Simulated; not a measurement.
**LiTaF6 (R-3): H_i (6-fold void), q = 0**

One charge state (0) of a hydrogen interstitial in LiTaF6 (R-3), run in a cell of 64 host atoms with 1 H put in.

Main program and level: unnamed code; plane-wave PAW DFT, PBEsol; relaxation and single points of a defect supercell.

This is a report of a sequence of runs, with most program output left out.

### 1. Set-up

The cell holds 65 atoms: 8 Li, 8 Ta, 48 F and 1 H. Its edges and angles: a = 11.134 Å, b = 11.134 Å, c = 11.134 Å, α = 60.0°, β = 60.0°, γ = 60.0°. It derives from LiTaF6 (space group R-3). Nearest the centre at fractional (0.403, 0.403, 0.403): H65 at 0.00 Å, F36 at 2.19 Å, F13 at 2.19 Å, F19 at 2.19 Å, Ta58 at 2.65 Å, F40 at 2.86 Å, F23 at 2.86 Å, F14 at 2.86 Å.

As a file:

```xyz
65
Lattice="5.5634 3.2120 9.0934 -5.5634 3.2120 9.0934 0.0000 -6.4240 9.0934" Properties=species:S:1:pos:R:3 pbc="T T T"
Li    0.0000    0.0000    6.8200
Ta    0.0000    0.0000    0.0000
F     1.4170   -0.8578    7.9924
F    -1.4514   -0.7983    7.9924
F     0.0343    1.6561    7.9924
F    -1.4170    0.8578    5.6477
F     1.4514    0.7983    5.6477
F    -0.0343   -1.6561    5.6477
Li    0.0000   -3.2120   11.3667
Ta    0.0000   -3.2120    4.5467
F     1.4170   -4.0698   12.5391
F    -1.4514   -4.0103   12.5391
F     0.0343   -1.5559   12.5391
F    -1.4170   -2.3542   10.1944
F     1.4514   -2.4137   10.1944
F    -0.0343   -4.8681   10.1944
Li   -2.7817    1.6060   11.3667
Ta   -2.7817    1.6060    4.5467
F    -1.3646    0.7482   12.5391
F    -4.2331    0.8077   12.5391
F    -2.7474    3.2621   12.5391
F    -4.1987    2.4638   10.1944
F    -1.3303    2.4043   10.1944
F    -2.8160   -0.0501   10.1944
Li   -2.7817   -1.6060   15.9134
Ta   -2.7817   -1.6060    9.0934
F    -1.3646   -2.4638   17.0858
F    -4.2331   -2.4043   17.0858
F    -2.7474    0.0501   17.0858
F    -4.1987   -0.7482   14.7411
F    -1.3303   -0.8077   14.7411
F    -2.8160   -3.2621   14.7411
Li    2.7817    1.6060   11.3667
Ta    2.7817    1.6060    4.5467
F     4.1987    0.7482   12.5391
F     1.3303    0.8077   12.5391
F     2.8160    3.2621   12.5391
F     1.3646    2.4638   10.1944
F     4.2331    2.4043   10.1944
F     2.7474   -0.0501   10.1944
Li    2.7817   -1.6060   15.9134
Ta    2.7817   -1.6060    9.0934
F     4.1987   -2.4638   17.0858
F     1.3303   -2.4043   17.0858
F     2.8160    0.0501   17.0858
F     1.3646   -0.7482   14.7411
F     4.2331   -0.8077   14.7411
F     2.7474   -3.2621   14.7411
Li    0.0000    3.2120   15.9134
Ta    0.0000    3.2120    9.0934
F     1.4170    2.3542   17.0858
F    -1.4514    2.4137   17.0858
F     0.0343    4.8681   17.0858
F    -1.4170    4.0698   14.7411
F     1.4514    4.0103   14.7411
F    -0.0343    1.5559   14.7411
Li    0.0000    0.0000   20.4601
Ta    0.0000    0.0000   13.6401
F     1.4170   -0.8578   21.6325
F    -1.4514   -0.7983   21.6325
F     0.0343    1.6561   21.6325
F    -1.4170    0.8578   19.2878
F     1.4514    0.7983   19.2878
F    -0.0343   -1.6561   19.2878
H     0.0000    0.0000   10.9942
```

Screening for the image-charge correction: ε∞ = 2.05, ε0 = 6.02, computed on the host (DFPT, PBEsol).

The cell's shortest repeat is 11.1 Å.

The total moment is held at 1 μB.

### 2. Relaxing the atoms, PBEsol

Each atom starts 0.05 Å or so off its site in a random direction: a symmetric start keeps its symmetry, and would miss off-centre moves and Jahn–Teller distortions. Forces are taken at one point at (¼, ¼, ¼). The electron count is odd, so at least one spin is unpaired; this run locks the moment at 1 μB.

q0_M1.relax/input.yaml reads:

```yaml
crystal:
  lattice:
    - [2.78168807, 1.60600837, 4.54669953]
    - [-2.78168807, 1.60600837, 4.54669953]
    - [0.0, -3.21201669, 4.54669955]
  atoms:
    - { symbol: Li, position: [0.5, 0.5, 0.5] }
    - { symbol: Ta, position: [0.0, 0.0, 0.0] }
    - { symbol: F, position: [0.75164076, 0.24222292, 0.76398312] }
    - { symbol: F, position: [0.24222292, 0.76398312, 0.75164076] }
    - { symbol: F, position: [0.76398312, 0.75164076, 0.24222292] }
    - { symbol: F, position: [0.24835924, 0.75777708, 0.23601688] }
    - { symbol: F, position: [0.75777708, 0.23601688, 0.24835924] }
    - { symbol: F, position: [0.23601688, 0.24835924, 0.75777708] }
  supercell: [2, 2, 2]
  defects:
    - { interstitial: { symbol: H, position: [0.403011, 0.403011, 0.403011] } }
basis:
  ecutwfc: 420
  xc_grid: 2
hamiltonian:
  xc: pbesol
kpoints:
  mp_grid: { grid: [1, 1, 1], shift: [0.25, 0.25, 0.25] }
magnetization:
  spin_polarized: true
  initial_magnetization: 1
  spin_locking: { lock_magnetization: hard }
scf:
  occupations: { method: fixed }
  max_iter: 100
output:
  forces: true
  charged_corrections: { epsilon: 2.05, static_epsilon: 6.02 }
relax:
  f_tol: 0.02
  max_steps: 80
  random_displacement: { amplitude: 0.05, seed: 3575 }
checkpoint:
  write: "../q0_M1.relax.run"
  compress: false
  write_wavefunctions: true
  write_every: 100000
```

On the command line:

```
> dft run input.yaml --threads 4 --pin off --max-ram 6594MiB --backend cpu --events-out ev --progress --plain --runs-dir out
```

Run time: 2.5 min. Hardware: 4 threads of Arm Neoverse V2, shared host; peak memory 3.2 GiB.

Relaxation path:

```
step  energy less that of the first step (eV)  largest force component (eV/Å)
   1                                   0.0000                          3.4101
   2                                  -1.1171                          1.1822
   3                                  -1.2958                          0.1797
   4                                  -1.3273                          0.0656
   5                                  -1.3340                          0.0216
   6                                  -1.3344                          0.0029
```

The atoms that moved most (Å, from the sites as typed, ahead of the random displacement, the mean shift of all atoms taken out):

```
atom      dx      dy      dz  length
 H65   0.002   0.000  -0.746   0.746
 F36   0.011  -0.002   0.033   0.034
 F40   0.022  -0.007   0.016   0.028
 F14  -0.015  -0.021   0.011   0.028
 F46  -0.008  -0.009   0.024   0.027
 F19   0.004   0.012   0.023   0.026
 F56   0.003  -0.004   0.026   0.026
 F23  -0.013   0.021   0.004   0.025
```

The largest force component ends at 0.0029 eV/Å, within the tolerance of 0.02 eV/Å. The energy fell by 1.33 eV, counted from the randomly displaced start.

Neighbours of H65 at the end:

```csv
atom,distance (Å)
F40,2.767
F23,2.774
F14,2.775
F13,2.788
F19,2.791
F4,2.798
F3,2.799
F36,2.800
F5,2.806
F38,2.810
F15,2.820
F24,2.821
```

### 3. Levels and charges at this geometry

This run also reports how far each state near the gap is spread, and the spin density at the nuclei.

q0_M1.point/input.yaml reads:

```yaml
crystal:
  checkpoint: "../q0_M1.relax.run"
  host: checkpoint
basis:
  ecutwfc: 420
  xc_grid: 2
hamiltonian:
  xc: pbesol
kpoints:
  mp_grid: { grid: [1, 1, 1], shift: [0.25, 0.25, 0.25] }
magnetization:
  spin_polarized: true
  initial_magnetization: 1
  spin_locking: { lock_magnetization: hard }
scf:
  occupations: { method: fixed }
  max_iter: 100
output:
  forces: true
  eigenvalues: true
  charged_corrections:
    epsilon: 2.05
    static_epsilon: 6.02
    defect_position: [0.403011, 0.403011, 0.403011]
  eigenstates: { localisation: true }
  populations: true
  efg: {}
checkpoint:
  read: "../q0_M1.relax.run"
  write: "../q0_M1.point.run"
  compress: false
  write_wavefunctions: false
  write_every: 100000
```

Wall time 30 s (4 threads); peak memory 2.9 GiB; 1.9 min of CPU time.

From eigenstates.tsv, first k-point; energies on the run's zero. The participation number counts the atoms that a state is spread over, of 65; bands count from 0.

```csv
spin,band,energy (eV),occupation,participation,largest share on,share
down,226,-0.965,1.00,38.8,F28,0.04
down,227,-0.965,1.00,41.4,F43,0.04
down,228,-0.964,1.00,30.9,F48,0.04
down,229,-0.964,1.00,37.4,F35,0.04
down,230,-0.964,1.00,38.7,F54,0.04
down,231,-0.954,1.00,48.4,F27,0.02
down,232,5.426,0.00,19.4,Ta58,0.09
down,233,5.438,0.00,19.3,Ta50,0.08
down,234,5.438,0.00,19.3,Ta26,0.08
down,235,5.451,0.00,14.8,Ta58,0.13
down,236,5.456,0.00,19.2,Ta58,0.08
up,227,-0.967,1.00,38.4,F43,0.04
up,228,-0.967,1.00,32.6,F8,0.05
up,229,-0.967,1.00,41.2,F6,0.04
up,230,-0.965,1.00,47.8,F30,0.03
up,231,-0.956,1.00,48.3,F30,0.02
up,232,1.599,1.00,1.4,H65,0.84
up,233,5.425,0.00,19.4,Ta58,0.09
up,234,5.437,0.00,19.3,Ta50,0.08
up,235,5.437,0.00,19.3,Ta26,0.08
up,236,5.450,0.00,15.5,Ta58,0.12
up,237,5.455,0.00,19.2,Ta58,0.08
```

Under PBEsol at one point at (¼, ¼, ¼), the highest filled state is spin up, spread over 1 of 65 atoms, and the lowest empty one, 3.83 eV above it, is spin up, spread over 19 of 65 atoms.

Löwdin populations of the atoms near the centre, and their excess over far atoms of the same element, which can also hold differences between inequivalent host sites (the log counts sites from 0):

| atom | distance from the centre (Å) | electrons | excess |
| --- | --- | --- | --- |
| H65 | 0.75 | 0.988 | - |
| F19 | 2.21 | 7.436 | 0.000 |
| F13 | 2.21 | 7.436 | 0.000 |
| F36 | 2.22 | 7.436 | 0.000 |
| Ta58 | 2.66 | 10.924 | 0.003 |
| F40 | 2.88 | 7.436 | 0.000 |
| F23 | 2.88 | 7.436 | 0.000 |
| F14 | 2.89 | 7.436 | 0.000 |

The largest moments in the atoms' spheres: H65 0.83, F40 0.00, F23 0.00, F14 0.00, F13 0.00, F19 0.00 μB.

Isotropic hyperfine couplings from the contact spin densities (Fermi contact term with core polarisation, no dipolar part), the largest:

```
atom  isotope  distance from the centre (Å)  contact spin density (e/Å³)  A (MHz)
 H65       1H                          0.75                         2.13   1408.3
 F40      19F                          2.88                       0.0607     37.9
 F23      19F                          2.88                       0.0594     37.0
 F14      19F                          2.89                       0.0592     36.9
 F13      19F                          2.21                       0.0557     34.7
 F19      19F                          2.21                       0.0551     34.3
  F4      19F                          3.43                       0.0544     33.9
  F3      19F                          3.43                       0.0541     33.8
 F36      19F                          2.22                       0.0531     33.1
  F5      19F                          3.44                       0.0527     32.9
```

### 4. A twin run

The first relaxation is repeated from undisplaced atoms, with a change in its input.

q0_M1.try1/input.yaml reads:

```yaml
crystal:
  lattice:
    - [2.78168807, 1.60600837, 4.54669953]
    - [-2.78168807, 1.60600837, 4.54669953]
    - [0.0, -3.21201669, 4.54669955]
  atoms:
    - { symbol: Li, position: [0.5, 0.5, 0.5] }
    - { symbol: Ta, position: [0.0, 0.0, 0.0] }
    - { symbol: F, position: [0.75164076, 0.24222292, 0.76398312] }
    - { symbol: F, position: [0.24222292, 0.76398312, 0.75164076] }
    - { symbol: F, position: [0.76398312, 0.75164076, 0.24222292] }
    - { symbol: F, position: [0.24835924, 0.75777708, 0.23601688] }
    - { symbol: F, position: [0.75777708, 0.23601688, 0.24835924] }
    - { symbol: F, position: [0.23601688, 0.24835924, 0.75777708] }
  supercell: [2, 2, 2]
  defects:
    - { interstitial: { symbol: H, position: [0.403011, 0.403011, 0.403011] } }
basis:
  ecutwfc: 420
  xc_grid: 2
hamiltonian:
  xc: pbesol
kpoints:
  mp_grid: { grid: [1, 1, 1], shift: [0.25, 0.25, 0.25] }
magnetization:
  spin_polarized: true
  initial_magnetization: 1
  spin_locking: { lock_magnetization: hard }
scf:
  occupations: { method: fermi_dirac, width: 0.01 }
  max_iter: 100
output:
  forces: true
  charged_corrections:
    epsilon: 2.05
    static_epsilon: 6.02
    defect_position: [0.403011, 0.403011, 0.403011]
relax:
  f_tol: 0.02
  max_steps: 40
  escape_saddle: false
```

Run time: 3.6 min. Hardware: 4 threads; peak memory 3 GiB; 14 min of CPU time.

The change under test: symmetric start. Keys that steer the run, such as step limits, occupations and the start, can differ too, as the input shows.

Step by step:

```
step  energy less that of the first step (eV)  largest force component (eV/Å)
   1                                   0.0000                          0.6254
   2                                  -0.1103                          0.3279
   3                                  -0.1606                          0.1674
   4                                  -0.1835                          0.0631
   5                                  -0.1880                          0.0171
   6                                  -0.1880                          0.0171
   7                                  -0.1885                          0.0037
```

The run keeps the 3 symmetry operations that it works with, so distortions that break them were not tested.

The atoms that moved most (Å):

```
atom      dx      dy      dz  length
 H65   0.000   0.000  -0.749   0.749
 F19  -0.002   0.004   0.024   0.024
 F36   0.005   0.000   0.024   0.024
 F13  -0.003  -0.004   0.024   0.024
 F40   0.019  -0.002   0.010   0.022
 F23  -0.008   0.017   0.010   0.022
 F14  -0.011  -0.015   0.010   0.022
 F56   0.003  -0.001   0.020   0.020
```

With the change (symmetric start) the relaxation ends 0.000 eV above the first, level with it.

### 5. Outcome

| Property | Result |
| --- | --- |
| charge | 0 |
| total moment | 1.00 μB, locked in the input |
| energy gained in the first finished relaxation of this state as set up | 1.33 eV, from the start as set up |
| largest displacement from the places given at the start | 0.75 Å |
| neighbours of H65 | F 2.77, F 2.77, F 2.77, F 2.79, F 2.79, F 2.80, F 2.80, F 2.80, F 2.81, F 2.81, F 2.82, F 2.82 Å |
| highest filled state at the first k-point | spin up, spread over 1 of 65 atoms |
| lowest empty state at the first k-point | 3.83 eV above it, spin up, spread over 19 of 65 atoms |
| largest moment in an atom's sphere | 0.83 μB on H65 |
| largest contact hyperfine coupling | 1408 MHz (1H, H65) |

In words: At charge 0 the cell relaxes by 1.33 eV from its start (a figure that depends in part on that start) in its first finished relaxation; after the last one (PBEsol) atoms stand up to 0.75 Å from the places given at the start; at the first k-point the highest filled state is spread over 1 of 65 atoms and the lowest empty one lies 3.83 eV above it. The energy fell by 1.334 eV from the randomly displaced start; against the sites as typed, H65 ends farthest off, by 0.75 Å, once the mean shift is taken out. H65 ends 0.75 Å from where it was put, so the defect's name tells the start alone. With the change (symmetric start) the relaxation ends 0.000 eV above the first, level with it. Limits: one k-point off the zone centre stands for the whole zone; PBEsol makes the gap too small and tends to spread out bound carriers; spin–orbit coupling, which can matter with heavy atoms, is left out.

[Logs are printed without paths, hosts, clocks, repeated set-up lines and the standing remarks that a program may print on its own settings, such as how far it seeks lower states.]

[Hosts, paths, dates, database ids (printed as entryN), source tags and the programs' standing remarks are cut or masked in the printed files.]

[A defect's name tells the site on which it was built; relaxed atoms can leave that site.]

[For some hosts the program warned that the k-mesh of the response run may be too coarse for force constants and the static dielectric constant; such warnings are not shown here.]
